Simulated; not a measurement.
**SiC (F-43m): F_C, q = −1**

Aim: the structure, spin and electronic states of F_C in SiC (F-43m) with charge −1. The model is a cell of 54 host atoms with 1 C taken out and 1 F put in.

Calculated with an electronic-structure code; plane-wave PAW DFT, r2SCAN; relaxation and single points of a defect supercell at fixed charge in a uniform background.

## 1. Set-up

The cell holds 54 atoms: 27 Si, 26 C and 1 F. Its edges and angles: a = 9.242 Å, b = 9.242 Å, c = 9.242 Å, α = 60.0°, β = 60.0°, γ = 60.0°. It derives from SiC (space group F-43m). Nearest the centre at fractional (0.417, 0.417, 0.417): F28 at 0.00 Å, Si29 at 1.89 Å, Si33 at 1.89 Å, Si45 at 1.89 Å, Si27 at 1.89 Å, C46 at 3.08 Å, C34 at 3.08 Å, C16 at 3.08 Å. The cell carries charge −1.

As a file:

```xyz
54
Lattice="0.0000 6.5349 6.5349 6.5349 0.0000 6.5349 6.5349 6.5349 0.0000" Properties=species:S:1:pos:R:3 pbc="T T T"
Si    0.0000    0.0000    0.0000
C     1.0891    1.0891    1.0891
Si    2.1783    2.1783    0.0000
C     3.2674    3.2674    1.0891
Si    4.3566    4.3566    0.0000
C     5.4457    5.4457    1.0891
Si    2.1783    0.0000    2.1783
C     3.2674    1.0891    3.2674
Si    4.3566    2.1783    2.1783
C     5.4457    3.2674    3.2674
Si    6.5349    4.3566    2.1783
C     7.6240    5.4457    3.2674
Si    4.3566    0.0000    4.3566
C     5.4457    1.0891    5.4457
Si    6.5349    2.1783    4.3566
C     7.6240    3.2674    5.4457
Si    8.7132    4.3566    4.3566
C     9.8023    5.4457    5.4457
Si    0.0000    2.1783    2.1783
C     1.0891    3.2674    3.2674
Si    2.1783    4.3566    2.1783
C     3.2674    5.4457    3.2674
Si    4.3566    6.5349    2.1783
C     5.4457    7.6240    3.2674
Si    2.1783    2.1783    4.3566
C     3.2674    3.2674    5.4457
Si    4.3566    4.3566    4.3566
F     5.4457    5.4457    5.4457
Si    6.5349    6.5349    4.3566
C     7.6240    7.6240    5.4457
Si    4.3566    2.1783    6.5349
C     5.4457    3.2674    7.6240
Si    6.5349    4.3566    6.5349
C     7.6240    5.4457    7.6240
Si    8.7132    6.5349    6.5349
C     9.8023    7.6240    7.6240
Si    0.0000    4.3566    4.3566
C     1.0891    5.4457    5.4457
Si    2.1783    6.5349    4.3566
C     3.2674    7.6240    5.4457
Si    4.3566    8.7132    4.3566
C     5.4457    9.8023    5.4457
Si    2.1783    4.3566    6.5349
C     3.2674    5.4457    7.6240
Si    4.3566    6.5349    6.5349
C     5.4457    7.6240    7.6240
Si    6.5349    8.7132    6.5349
C     7.6240    9.8023    7.6240
Si    4.3566    4.3566    8.7132
C     5.4457    5.4457    9.8023
Si    6.5349    6.5349    8.7132
C     7.6240    7.6240    9.8023
Si    8.7132    8.7132    8.7132
C     9.8023    9.8023    9.8023
```

Known beforehand: the electronic dielectric constant, 7.06, and the static one, 10.43, computed on the host (DFPT, PBEsol, on the r2SCAN cell), and a cell off the functional's own equilibrium shifts the ionic part.

The cell's shortest repeat is 9.2 Å.

The run is spin-polarised, with the moment locked to 2 μB.

## 2. Geometry, r2SCAN

Random displacements of about 0.05 Å break the site symmetry at the start, so that the relaxation can reach a distorted minimum if there is one. Forces are taken on a 2×2×2 shifted mesh. The cell holds 1 electron more than the neutral one, with a uniform background that keeps it neutral on the whole. The moment is locked at 2 μB to get this spin state; other moments, where tried, are runs of their own.

The input, qm1_M2.relax/input.yaml:

```yaml
crystal:
  lattice:
    - [0.0, 2.17829624, 2.17829624]
    - [2.17829624, 0.0, 2.17829624]
    - [2.17829624, 2.17829624, 0.0]
  atoms:
    - { symbol: Si, position: [0.0, 0.0, 0.0] }
    - { symbol: C, position: [0.25, 0.25, 0.25] }
  supercell: [3, 3, 3]
  defects: [{ substitution: { at: 27, symbol: F } }]
total_charge: -1
basis:
  ecutwfc: 500
  xc_grid: 2
hamiltonian:
  xc: r2scan
  pseudopotentials: { kind: paw, paw: { folder: soft_1 } }
kpoints:
  mp_grid: { grid: [2, 2, 2], shift: [0.5, 0.5, 0.5] }
magnetization:
  spin_polarized: true
  initial_magnetization: 2
  spin_locking: { lock_magnetization: hard }
scf:
  occupations: { method: fixed }
  max_iter: 60
output:
  forces: true
  charged_corrections: { epsilon: 7.06, static_epsilon: 10.43 }
relax:
  f_tol: 0.02
  max_steps: 80
  random_displacement: { amplitude: 0.05, seed: 5865 }
checkpoint:
  write: "../qm1_M2.relax.run"
  compress: false
  write_wavefunctions: true
  write_every: 100000
```

Run with:

```bash
$ dft run input.yaml --threads 4 --pin off --max-ram 7536MiB --backend cpu --events-out ev --progress --plain --runs-dir out
```

Numbers of over 12 decimals in the logs are rounded to 6 here.

Output:

```text
[... repeated set-up lines and file paths are left out, and long positions are rounded to six places ...]
Warning: This run holds its total moment fixed (magnetization.spin_locking.lock_magnetization: hard) and mixes its density by anderson or broyden (scf.mixing.algorithm, typed or taken by auto). [...]
Engine: dft, x86_64-unknown-linux-gnu
Pseudopotentials: kind: paw
Pseudopotential: Si, paw, valence charge 4, recommended cutoff 500 eV (meta_gga), soft_1/Si.paw
Pseudopotential: C, paw, valence charge 4, recommended cutoff 500 eV (meta_gga), soft_1/C.paw
Pseudopotential: F, paw, valence charge 7, recommended cutoff 500 eV (meta_gga), soft_1/F.paw
Functional definition: r2SCAN
  parameter k0 = 0.174
  parameter k1 = 0.065
  parameter a1 = 4.9479
  exchange = r2scan_x(k0 = k0, k1 = k1, a1 = a1)
  correlation = r2scan_c
Crystal: 54 atoms, lattice volume = 558.142 Å³
Basis set: ecut = 500 eV, 14163 PW (Γ), exchange–correlation on 144×144×144 points (8 copies of the dense FFT grid, shifted against one another)
Bands: 165, of which v1, the nominal top of the filled ones, is band 110 counted from 1 (109 counted from 0)
Symmetry: 1 space group operations
k-points: 4 of 8 (time reversal used)
Non-local potential: Si, projectors of the file, l = 0: 2, l = 1: 2, l = 2: 1
Non-local potential: C, projectors of the file, l = 0: 2, l = 1: 2, l = 2: 1
Non-local potential: F, projectors of the file, l = 0: 2, l = 1: 2, l = 2: 1
PAW form: soft (Blöchl's): semilocal exchange-correlation on the pseudo side does not see the compensation charge
PAW frozen core: Si, regenerated for the run's functional (the file was generated under x = pbe(κ = 0.804, μ = 0.219515), c = pbe(β = 0.066725))
PAW frozen core: C, regenerated for the run's functional (the file was generated under x = pbe(κ = 0.804, μ = 0.219515), c = pbe(β = 0.066725))
PAW frozen core: F, regenerated for the run's functional (the file was generated under x = pbe(κ = 0.804, μ = 0.219515), c = pbe(β = 0.066725))
PAW one-centre angular grid: Si, 302 points (default); XC on 160 Gauss nodes
PAW one-centre angular grid: C, 302 points (default); XC on 219 of its mesh's 2255 points in the sphere
PAW one-centre angular grid: F, 302 points (default); XC on 160 Gauss nodes
Initial density: superposition of atomic densities (chi_scale 0.1, normalization cell, long waves kept (reshape's long-wave potential 0.86 eV rms))
Starting moments: Σ|m| = 2 μB on 54 of 54 sites
Initial wavefunctions: pseudopotential atomic-orbital guess
Functional: x = r2scan, c = r2scan; τ floored in thin density (d = 2e-4 eV/Å³)
SCF iter   1: F=—  HF=-24675.131768 eV  |F-HF|=—  |Δ(HF+E_count)|=         —  Δρ=9.71e-2 (↑9.57e-2 ↓9.71e-2)  dr2=3.30e2  dr2_τ=4.50e0  dr2_m=1.53e-2  M=2.000 μB ∫|m|=2.000 μB  β_m=1.20  ethr=3.10e-3  ⟨swp⟩=5.6  Hψ=4628  notcnv=0  defer=404
preconditioner: auto → Resta (q_TF=auto, 2.336 Å⁻¹)  ε∞=3.9  [insulator: Δε(μ)=0.068 eV  Ē_g=13.721 eV  n_scr=112 (ndim 8)  ℏωp=23.3 eV  f_vac=0.000  ε∞_Penn≈3.9]
spin=Collinear: Resta preconditioning applied to the charge; magnetization (m = ρ↑ − ρ↓) channel mixes plain (no charge-response kernel on spin).
SCF iter   2: F=—  HF=-24617.006972 eV  |F-HF|=—  |Δ(HF+E_count)|=    5.81e1  Δρ=4.35e-2 (↑4.32e-2 ↓4.35e-2)  dr2=7.03e1  dr2_τ=4.44e-1  dr2_m=4.69e-3  M=2.000 μB ∫|m|=2.012 μB  β_m=1.20  ethr=3.10e-3  ⟨swp⟩=5.8  Hψ=4108  notcnv=0  defer=414  κ⁻¹=1.0e0(r=1)
SCF iter   3: F=—  HF=-24603.308101 eV  |F-HF|=—  |Δ(HF+E_count)|=    1.37e1  Δρ=2.29e-2 (↑2.29e-2 ↓2.28e-2)  dr2=1.34e1  dr2_τ=8.63e-2  dr2_m=2.89e-3  M=2.000 μB ∫|m|=2.027 μB  β_m=1.20  ethr=3.10e-3  ⟨swp⟩=5.6  Hψ=2605  notcnv=0  defer=419  κ⁻¹=8.7e-2(r=2)
SCF iter   4: F=—  HF=-24602.038891 eV  |F-HF|=—  |Δ(HF+E_count)|=    1.27e0  Δρ=1.25e-2 (↑1.25e-2 ↓1.20e-2)  dr2=2.24e0  dr2_τ=1.46e-2  dr2_m=4.90e-3  M=2.000 μB ∫|m|=2.042 μB  β_m=1.20  ethr=3.10e-3  ⟨swp⟩=5.1  Hψ=2425  notcnv=0  defer=416  κ⁻¹=3.5e-3(r=3)
SCF iter   5: F=—  HF=-24602.160493 eV  |F-HF|=—  |Δ(HF+E_count)|=   1.22e-1  Δρ=5.53e-3 (↑5.45e-3 ↓5.53e-3)  dr2=4.80e-1  dr2_τ=2.35e-3  dr2_m=2.32e-3  M=2.000 μB ∫|m|=2.061 μB  β_m=1.20  ethr=1.02e-3  ⟨swp⟩=3.5  Hψ=2314  notcnv=0  defer=421  κ⁻¹=1.4e-3(r=4)
SCF iter   6: F=—  HF=-24602.243442 eV  |F-HF|=—  |Δ(HF+E_count)|=   8.29e-2  Δρ=1.88e-3 (↑1.76e-3 ↓1.88e-3)  dr2=5.20e-2  dr2_τ=7.36e-4  dr2_m=5.26e-4  M=2.000 μB ∫|m|=2.060 μB  β_m=1.20  ethr=2.18e-4  ⟨swp⟩=3.2  Hψ=1833  notcnv=0  defer=423  κ⁻¹=1.6e-4(r=5)
SCF iter   7: F=—  HF=-24602.251888 eV  |F-HF|=—  |Δ(HF+E_count)|=   8.45e-3  Δρ=7.35e-4 (↑7.35e-4 ↓6.88e-4)  dr2=9.71e-3  dr2_τ=6.36e-5  dr2_m=8.67e-5  M=2.000 μB ∫|m|=2.045 μB  β_m=1.20  ethr=2.36e-5  ⟨swp⟩=4.9  Hψ=1861  notcnv=0  defer=424  κ⁻¹=3.7e-5(r=6)
SCF iter   8: F=—  HF=-24602.253754 eV  |F-HF|=—  |Δ(HF+E_count)|=   1.87e-3  Δρ=4.19e-4 (↑4.19e-4 ↓3.77e-4)  dr2=2.87e-3  dr2_τ=1.83e-5  dr2_m=2.18e-5  M=2.000 μB ∫|m|=2.046 μB  β_m=1.20  ethr=4.41e-6  ⟨swp⟩=3.6  Hψ=2234  notcnv=0  defer=424  κ⁻¹=6.7e-6(r=7)
SCF iter   9: F=—  HF=-24602.254268 eV  |F-HF|=—  |Δ(HF+E_count)|=   5.15e-4  Δρ=1.70e-4 (↑1.68e-4 ↓1.70e-4)  dr2=3.97e-4  dr2_τ=4.32e-6  dr2_m=6.68e-6  M=2.000 μB ∫|m|=2.049 μB  β_m=1.20  ethr=1.31e-6  ⟨swp⟩=2.8  Hψ=1827  notcnv=0  defer=424  κ⁻¹=1.2e-6(r=8)
SCF iter  10: F=—  HF=-24602.254415 eV  |F-HF|=—  |Δ(HF+E_count)|=   1.47e-4  Δρ=5.99e-5 (↑5.99e-5 ↓5.80e-5)  dr2=6.25e-5  dr2_τ=4.72e-7  dr2_m=7.47e-7  M=2.000 μB ∫|m|=2.048 μB  β_m=1.20  ethr=1.80e-7  ⟨swp⟩=2.5  Hψ=1792  notcnv=0  defer=424  κ⁻¹=1.3e-6(r=8)
SCF iter  11: F=—  HF=-24602.254437 eV  |F-HF|=—  |Δ(HF+E_count)|=   2.19e-5  Δρ=2.64e-5 (↑2.64e-5 ↓2.60e-5)  dr2=1.19e-5  dr2_τ=6.26e-8  dr2_m=1.00e-7  M=2.000 μB ∫|m|=2.047 μB  β_m=1.20  ethr=2.84e-8  ⟨swp⟩=2.9  Hψ=1779  notcnv=0  defer=424  κ⁻¹=6.2e-7(r=8)
SCF iter  12: F=—  HF=-24602.254441 eV  |F-HF|=—  |Δ(HF+E_count)|=   4.03e-6  Δρ=1.27e-5 (↑1.18e-5 ↓1.27e-5)  dr2=2.60e-6  dr2_τ=1.55e-8  dr2_m=4.75e-8  M=2.000 μB ∫|m|=2.048 μB  β_m=1.20  ethr=4.55e-9  ⟨swp⟩=5.4  Hψ=3635  notcnv=0  κ⁻¹=1.8e-6(r=8)
SCF iter  13: F=-24602.254442 eV  HF=-24602.254442 eV  |F-HF|=8.81e-8  |Δ(HF+E_count)|=   1.08e-6  Δρ=5.21e-6 (↑5.21e-6 ↓5.16e-6)  dr2=5.81e-7  dr2_τ=3.25e-9  dr2_m=1.21e-8  M=2.000 μB ∫|m|=2.048 μB  ethr=1.18e-9  ⟨swp⟩=4.6  Hψ=2972  notcnv=0
SCF 1 converged in 13 iterations: F = -24602.254442 eV  dr2 = 5.81e-7
  greatest PAW one-centre occupation: 0.962 electrons in one spin orbital (limit 2), on the F atom at site 27 (counted from 0), in its partial waves of l = 0
[...]
SCF iter   2: F=—  HF=-24606.961525 eV  |F-HF|=—  |Δ(HF+E_count)|=   2.32e-4  Δρ=1.19e-4 (↑1.19e-4 ↓1.09e-4)  dr2=2.50e-4  dr2_τ=1.84e-6  dr2_m=1.25e-6  M=2.000 μB ∫|m|=2.168 μB  β_m=1.20  ethr=2.48e-7  ⟨swp⟩=2.0  Hψ=2269  notcnv=0  defer=424  κ⁻¹=1.0e0(r=1)
SCF iter   3: F=—  HF=-24606.961487 eV  |F-HF|=—  |Δ(HF+E_count)|=   3.76e-5  Δρ=5.81e-5 (↑5.37e-5 ↓5.81e-5)  dr2=5.68e-5  dr2_τ=4.13e-7  dr2_m=1.83e-7  M=2.000 μB ∫|m|=2.169 μB  β_m=1.20  ethr=1.13e-7  ⟨swp⟩=2.0  Hψ=1800  notcnv=0  defer=401  κ⁻¹=1.8e-1(r=2)
SCF iter   4: F=—  HF=-24606.961237 eV  |F-HF|=—  |Δ(HF+E_count)|=   2.50e-4  Δρ=2.05e-5 (↑1.64e-5 ↓2.05e-5)  dr2=5.52e-6  dr2_τ=4.43e-8  dr2_m=2.64e-7  M=2.000 μB ∫|m|=2.169 μB  β_m=1.20  ethr=2.58e-8  ⟨swp⟩=2.0  Hψ=1800  notcnv=0  defer=400  κ⁻¹=5.9e-3(r=3)
SCF iter   5: F=—  HF=-24606.961240 eV  |F-HF|=—  |Δ(HF+E_count)|=   3.85e-6  Δρ=7.73e-6 (↑7.73e-6 ↓7.19e-6)  dr2=8.64e-7  dr2_τ=5.40e-9  dr2_m=1.97e-8  M=2.000 μB ∫|m|=2.169 μB  β_m=1.20  ethr=2.51e-9  ⟨swp⟩=3.0  Hψ=1816  notcnv=0  defer=400  κ⁻¹=8.5e-4(r=4)
SCF iter   6: F=—  HF=-24606.961241 eV  |F-HF|=—  |Δ(HF+E_count)|=   1.99e-7  Δρ=4.06e-6 (↑3.95e-6 ↓4.06e-6)  dr2=2.67e-7  dr2_τ=1.98e-9  dr2_m=5.30e-9  M=2.000 μB ∫|m|=2.169 μB  β_m=1.20  ethr=3.93e-10  ⟨swp⟩=2.0  Hψ=1583  notcnv=0  defer=400  κ⁻¹=3.8e-4(r=5)
SCF iter   7: F=—  HF=-24606.961241 eV  |F-HF|=—  |Δ(HF+E_count)|=   9.56e-8  Δρ=1.54e-6 (↑1.50e-6 ↓1.54e-6)  dr2=3.95e-8  dr2_τ=3.87e-10  dr2_m=8.63e-10  M=2.000 μB ∫|m|=2.169 μB  β_m=1.20  ethr=4.55e-11  ⟨swp⟩=4.6  Hψ=3785  notcnv=0  κ⁻¹=5.8e-5(r=6)
SCF iter   8: F=-24606.961241 eV  HF=-24606.961241 eV  |F-HF|=1.39e-9  |Δ(HF+E_count)|=   1.81e-8  Δρ=7.24e-7 (↑7.24e-7 ↓7.14e-7)  dr2=5.58e-9  dr2_τ=1.43e-10  dr2_m=1.95e-10  M=2.000 μB ∫|m|=2.169 μB  ethr=1.79e-11  ⟨swp⟩=4.0  Hψ=3080  notcnv=0
SCF 17 converged in 8 iterations: F = -24606.961241 eV  dr2 = 5.58e-9
relax step  17: F+E_penalty+E_count = -24606.96124080 eV  Δ(F+E_penalty+E_count) = -2.031e-4 eV  max|allowed force component| = 1.606e-2 eV/Å  Δτ_max = 0.0059 Å  (8 SCF iters, accepted)
NSCF: frozen V_eff on 4 k-points
the band table was solved once a step of the walk had ended and its energy, with any forces and stress, was formed, with the checks that follow a solve (7792 applications of the Hamiltonian). They found nothing against the state; [...]
iter 1 solved again at ethr=2.52e-12 eV; its pass at ethr=3.10e-3 eV (dr2=5.54e-9 eV) is discarded
SCF iter   1: F=—  HF=-24606.961241 eV  |F-HF|=—  |Δ(HF+E_count)|=         —  Δρ=7.24e-7 (↑7.24e-7 ↓7.13e-7)  dr2=5.57e-9  dr2_τ=1.42e-10  dr2_m=1.94e-10  M=2.000 μB ∫|m|=2.169 μB  β_m=1.20  ethr=2.52e-12  ⟨swp⟩=2.0  Hψ=4543  notcnv=0
SCF iter   2: F=-24606.961241 eV  HF=-24606.961241 eV  |F-HF|=8.69e-10  |Δ(HF+E_count)|=   1.38e-9  Δρ=5.12e-7 (↑5.12e-7 ↓5.07e-7)  dr2=3.09e-9  dr2_τ=5.32e-11  dr2_m=1.58e-11  M=2.000 μB ∫|m|=2.169 μB  ethr=2.52e-12  ⟨swp⟩=3.0  Hψ=2245  notcnv=0
SCF 18 converged in 2 iterations: F = -24606.961241 eV  dr2 = 3.09e-9
NSCF: frozen V_eff on 4 k-points
the band table was solved once a step of the walk had ended and its energy, with any forces and stress, was formed, with the checks that follow a solve (4926 applications of the Hamiltonian). They found nothing against the state; [...]
SCF converged after 2 iterations
Stability not checked: this state was not tested for a lower state beside it, because the mixer in use, unlike msr1, does not test its closes by its own steps (another_mixer; see scf.mixing.algorithm and scf.lower_state_search)
Magnetization: 2.0000 μB (111.0000 up, 109.0000 down)
Absolute magnetization: 2.1741 μB (∫|ρ↑−ρ↓|, with the PAW one-centre terms)
Spin contamination: 0.0488 ħ² per cell (⟨S²⟩ above its minimum at these occupations)
Per-site moments (μB) at R_I (Å): [(0.00264152, 0.770809), (0.014389, 0.770809), (0.00874474, 0.774643), [... 51 left out ...]
Free energy (F): -24606.961241 eV
Harris-Foulkes:  -24606.961241 eV  (|F-HF|=8.69e-10)
Internal energy: -24606.961241 eV  (E = F + TS)
E sigma→0 (E₀):  -24606.961241 eV
Fermi energy:    11.648970 (↑ 11.648970, ↓ 11.200007) eV
--- Per-component energies (eV) ---
  E_band       = 647.241418
  E_kinetic    = 3755.128723
  E_local      = -3161.480729  (includes V_loc(G=0)·N_el)
  E_nonlocal   = 1257.212155
  E_hartree    = 1107.856267
  E_xc         = -2782.461231
  E_vxc        = -3250.055379  (∫ρ·V_xc dr)
  E_paw        = -16845.716709  (= ΣΔE_a)
  E_vpaw       = -323.927954  (= ΣTr[D̂ρ^β])
  E_aug_tail   = 0.000678  (compensation charges beyond the density's cutoff)
  E_vtau       = 154.651031  (kinetic-family band-sum trace: ∫τ·v_τ [+ j·A + Jᵃ·Aᵃ] dr)
  E_ewald      = -7934.761190
  E_core_change = -2.739206  (= ΣΔE_core)
  E_smearing   = -0.000000  (= −TS)
  E_closure    = -0.000000  (closes the sum)
  E_deformation_potential = -18.020565  (in the stress; not in F)
  Σ components = -24606.961241   (vs F -24606.961241, Δ=0.00e0)
--- Forces (eV/Å), atoms counted from 1 ---
  atom   1  Si     0.00892013     0.00503678     0.00384108
  atom   2  C      0.00283423    -0.00956928    -0.00534774
  [... 9 atoms left out ...]
  atom  12  C     -0.00338412    -0.00428712    -0.00020089
  [... 3 atoms left out ...]
  atom  16  C     -0.00421158    -0.00068299    -0.00695493
  [... 10 atoms left out ...]
  atom  27  Si    -0.00425534    -0.00061205    -0.00070571
  atom  28  F      0.00345043    -0.00440931    -0.00563308
  atom  29  Si     0.00301393     0.00367481    -0.00261571
  atom  30  C     -0.00123489     0.00022648     0.00154458
  [... 2 atoms left out ...]
  atom  33  Si     0.00323710    -0.00287006     0.00253855
  atom  34  C      0.00006316     0.00385559     0.00082641
  [... 10 atoms left out ...]
  atom  45  Si     0.00259604    -0.00600364    -0.00107929
  atom  46  C     -0.00281196    -0.00281146    -0.00250751
  [... 8 atoms left out ...]
  max |Σ_I F_I| component: 2.34e-3 eV/Å
--- Charged-cell corrections in eV (Makov–Payne, q = -1.000 e, ε = 10.430) ---
  F (periodic)     = -24606.961241  (uncorrected; the corrections below are reported, never added to it)
  E_corr1          = +0.242156  (monopole, q²α_M/2εL)
  F Makov-Payne    = -24606.719085  (F + E_corr1; no measured alignment; for a localised charge, not one spread in a band: unchecked)
  no potential alignment in this run, which stands beside a crystal: run the host's input off dft write-host-input, and read the two finished runs by dft place-levels (neither reads a slab, a wire or a sheet, whose cell leaves a vacuum)
--- Band table (eV; the first three rows and the last of 8) ---
  k-point 0 ↑: bands = ["-17.5814", "-6.8246", "-5.7699", "-5.1723", [... 157 left out ...] "18.1449", "18.1734", "18.2897", "18.4073"]
  k-point 1 ↑: bands = ["-17.5814", "-6.4846", "-6.1087", "-5.7307", [... 157 left out ...] "18.0536", "18.1265", "18.1427", "18.1998"]
  [... further k-points left out ...]
--- Relaxed structure (17 steps of the walk, 15 accepted, 0 SCFs on fresh bases) ---
  F+E_penalty+E_count = -24606.96124080 eV   max|allowed force component| = 1.606e-2 eV/Å
  atoms:
    - { symbol: Si, position: [-0.000275, -0.000330, 0.000483] }
    - { symbol: C, position: [0.081028, 0.082830, 0.083654] }
    [... 9 atoms left out ...]
    - { symbol: C, position: [0.077430, 0.419574, 0.750012] }
    [... 3 atoms left out ...]
    - { symbol: C, position: [0.077418, 0.749227, 0.420385] }
    [... 10 atoms left out ...]
    - { symbol: Si, position: [0.312167, 0.311219, 0.312045] }
    - { symbol: F, position: [0.463533, 0.400734, 0.401531] }
    - { symbol: Si, position: [0.311781, 0.310784, 0.733188] }
    - { symbol: C, position: [0.419841, 0.419117, 0.750196] }
    [... 2 atoms left out ...]
    - { symbol: Si, position: [0.311779, 0.732367, 0.311608] }
    - { symbol: C, position: [0.419847, 0.749359, 0.419941] }
    [... 10 atoms left out ...]
    - { symbol: Si, position: [0.687049, 0.326166, 0.327020] }
    - { symbol: C, position: [0.750808, 0.415857, 0.416682] }
    [... 8 atoms left out ...]
```

Run time: 17 min. Hardware: 4 threads of Intel Xeon Platinum 8259CL at 2.50GHz (Skylake/Cascade Lake), shared host; peak memory 3.4 GiB.

Step by step:

| step | energy less that of the first step (eV) | largest force component (eV/Å) |
| --- | --- | --- |
| 1 | 0.0000 | 4.0154 |
| 2 | -2.7056 | 2.3449 |
| 3 | -3.8163 | 1.2708 |
| 4 | -4.3071 | 0.9408 |
| 5 | -4.4988 | 0.2178 |
| 6 | -4.5118 | 0.1025 |
| 7 | -4.5154 | 0.1098 |
| 8 | -4.5231 | 0.2412 |
| 9 | -4.5329 | 0.4221 |
| 10 | -4.4977 | 0.8844 |
| 11 | -4.6023 | 0.2396 |
| 12 | -4.6412 | 0.2012 |
| 13 | -4.6695 | 0.2147 |
| 14 | -4.6613 | 0.4593 |
| 15 | -4.7036 | 0.0774 |
| 16 | -4.7066 | 0.0204 |
| 17 | -4.7068 | 0.0161 |

Relaxation steps 10, 14 were tried and not accepted.

The atoms that moved most (Å, from the sites as typed, ahead of the random displacement, the mean shift of all atoms taken out):

| atom | dx | dy | dz | length |
| --- | --- | --- | --- | --- |
| Si33 | 0.287 | -0.287 | 0.290 | 0.499 |
| Si29 | 0.287 | 0.290 | -0.287 | 0.499 |
| Si27 | -0.284 | -0.282 | -0.282 | 0.489 |
| F28 | -0.203 | 0.203 | 0.203 | 0.352 |
| Si45 | -0.088 | 0.088 | 0.087 | 0.152 |
| C12 | 0.019 | -0.043 | -0.019 | 0.050 |
| C16 | 0.019 | -0.019 | -0.043 | 0.050 |
| C10 | 0.041 | -0.020 | -0.020 | 0.049 |

The largest force component ends at 0.0161 eV/Å, within the tolerance of 0.02 eV/Å. The energy fell by 4.71 eV, counted from the randomly displaced start.

Neighbours of F28 at the end:

| atom | distance (Å) |
| --- | --- |
| Si45 | 1.687 |
| Si27 | 2.515 |
| Si33 | 2.524 |
| Si29 | 2.524 |
| C44 | 2.801 |
| C40 | 2.802 |
| C46 | 2.802 |
| C32 | 3.121 |
| C24 | 3.122 |
| C34 | 3.123 |
| C30 | 3.123 |
| C26 | 3.123 |
| C22 | 3.123 |

[end of part 1 of 2]

[Logs are printed without paths, hosts, clocks, repeated set-up lines and the standing remarks that a program may print on its own settings, such as how far it seeks lower states.]

[Hosts, paths, dates, database ids (printed as entryN), source tags and the programs' standing remarks are cut or masked in the printed files.]

[A defect's name tells the site on which it was built; relaxed atoms can leave that site.]

[For some hosts the program warned that the k-mesh of the response run may be too coarse for force constants and the static dielectric constant; such warnings are not shown here.]
